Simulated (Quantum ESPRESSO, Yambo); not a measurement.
TiO2 (Rutile), treated twice.

```xyz
6
Lattice="4.5922 0.0000 0.0000 0.0000 4.5922 0.0000 0.0000 0.0000 2.9574" Properties=species:S:1:pos:R:3 pbc="T T T"
Ti    0.0000    0.0000    0.0000
Ti    2.2961    2.2961    1.4787
O     1.4004    1.4004    0.0000
O     0.8957    3.6965    1.4787
O     3.1918    3.1918    0.0000
O     3.6965    0.8957    1.4787
```

The cell and positions come from the Crystallography Open Database and are kept as given unless a step says otherwise.

The first (Yambo, G0W0 on PBE, norm-conserving files, 4×4×6 mesh, 130 bands, screening to 136.1 eV, Godby-Needs plasmon pole) moved the gap on the mesh from 1.92 eV to 3.37 eV.

Q: What gap does the second give (Yambo, G0W0 on PBE, norm-conserving files, 4×4×6 mesh, 284 bands, screening to 204.1 eV, Godby-Needs plasmon pole)?

3.32 eV, that is −0.05 eV from the first. More bands and a higher cutoff deepen the correlation part, unequally for the two edges.

In the G0W0 run levels were corrected at 1 k point alone, so a gap called «on the mesh» is the least over those, and an edge elsewhere would be missed.

Wall times in the study that this comes from, which may hold more runs than are used here (PBE, TiO2, 6 atoms, cutoff 76 Ry), all on 4 MPI ranks of Arm Neoverse V2, shared host:

| program | run | k-mesh | bands | wall time |
| --- | --- | --- | --- | --- |
| Quantum ESPRESSO's pw.x | SCF | 4×4×8 | – | 29 s |
| Quantum ESPRESSO's pw.x | states at fixed density | 4×4×6 | 284 | 94 s |

Each time is that of one step. Some steps read the files of earlier runs, which need not all be listed here.

[Paths, hosts, dates, memory and timing lines, banners, echoed tables and standing remarks are left out of the program output.]

[Logs are printed without paths, hosts, clocks, repeated set-up lines and the standing remarks that a program may print on its own settings, such as how far it seeks lower states.]

[Runs of the session that timed out or met a known fault of the program may be left out.]

[Hosts, paths, dates, database ids (printed as entryN), source tags and the programs' standing remarks are cut or masked in the printed files.]

[This study's Quantum ESPRESSO runs used version 7.5.]
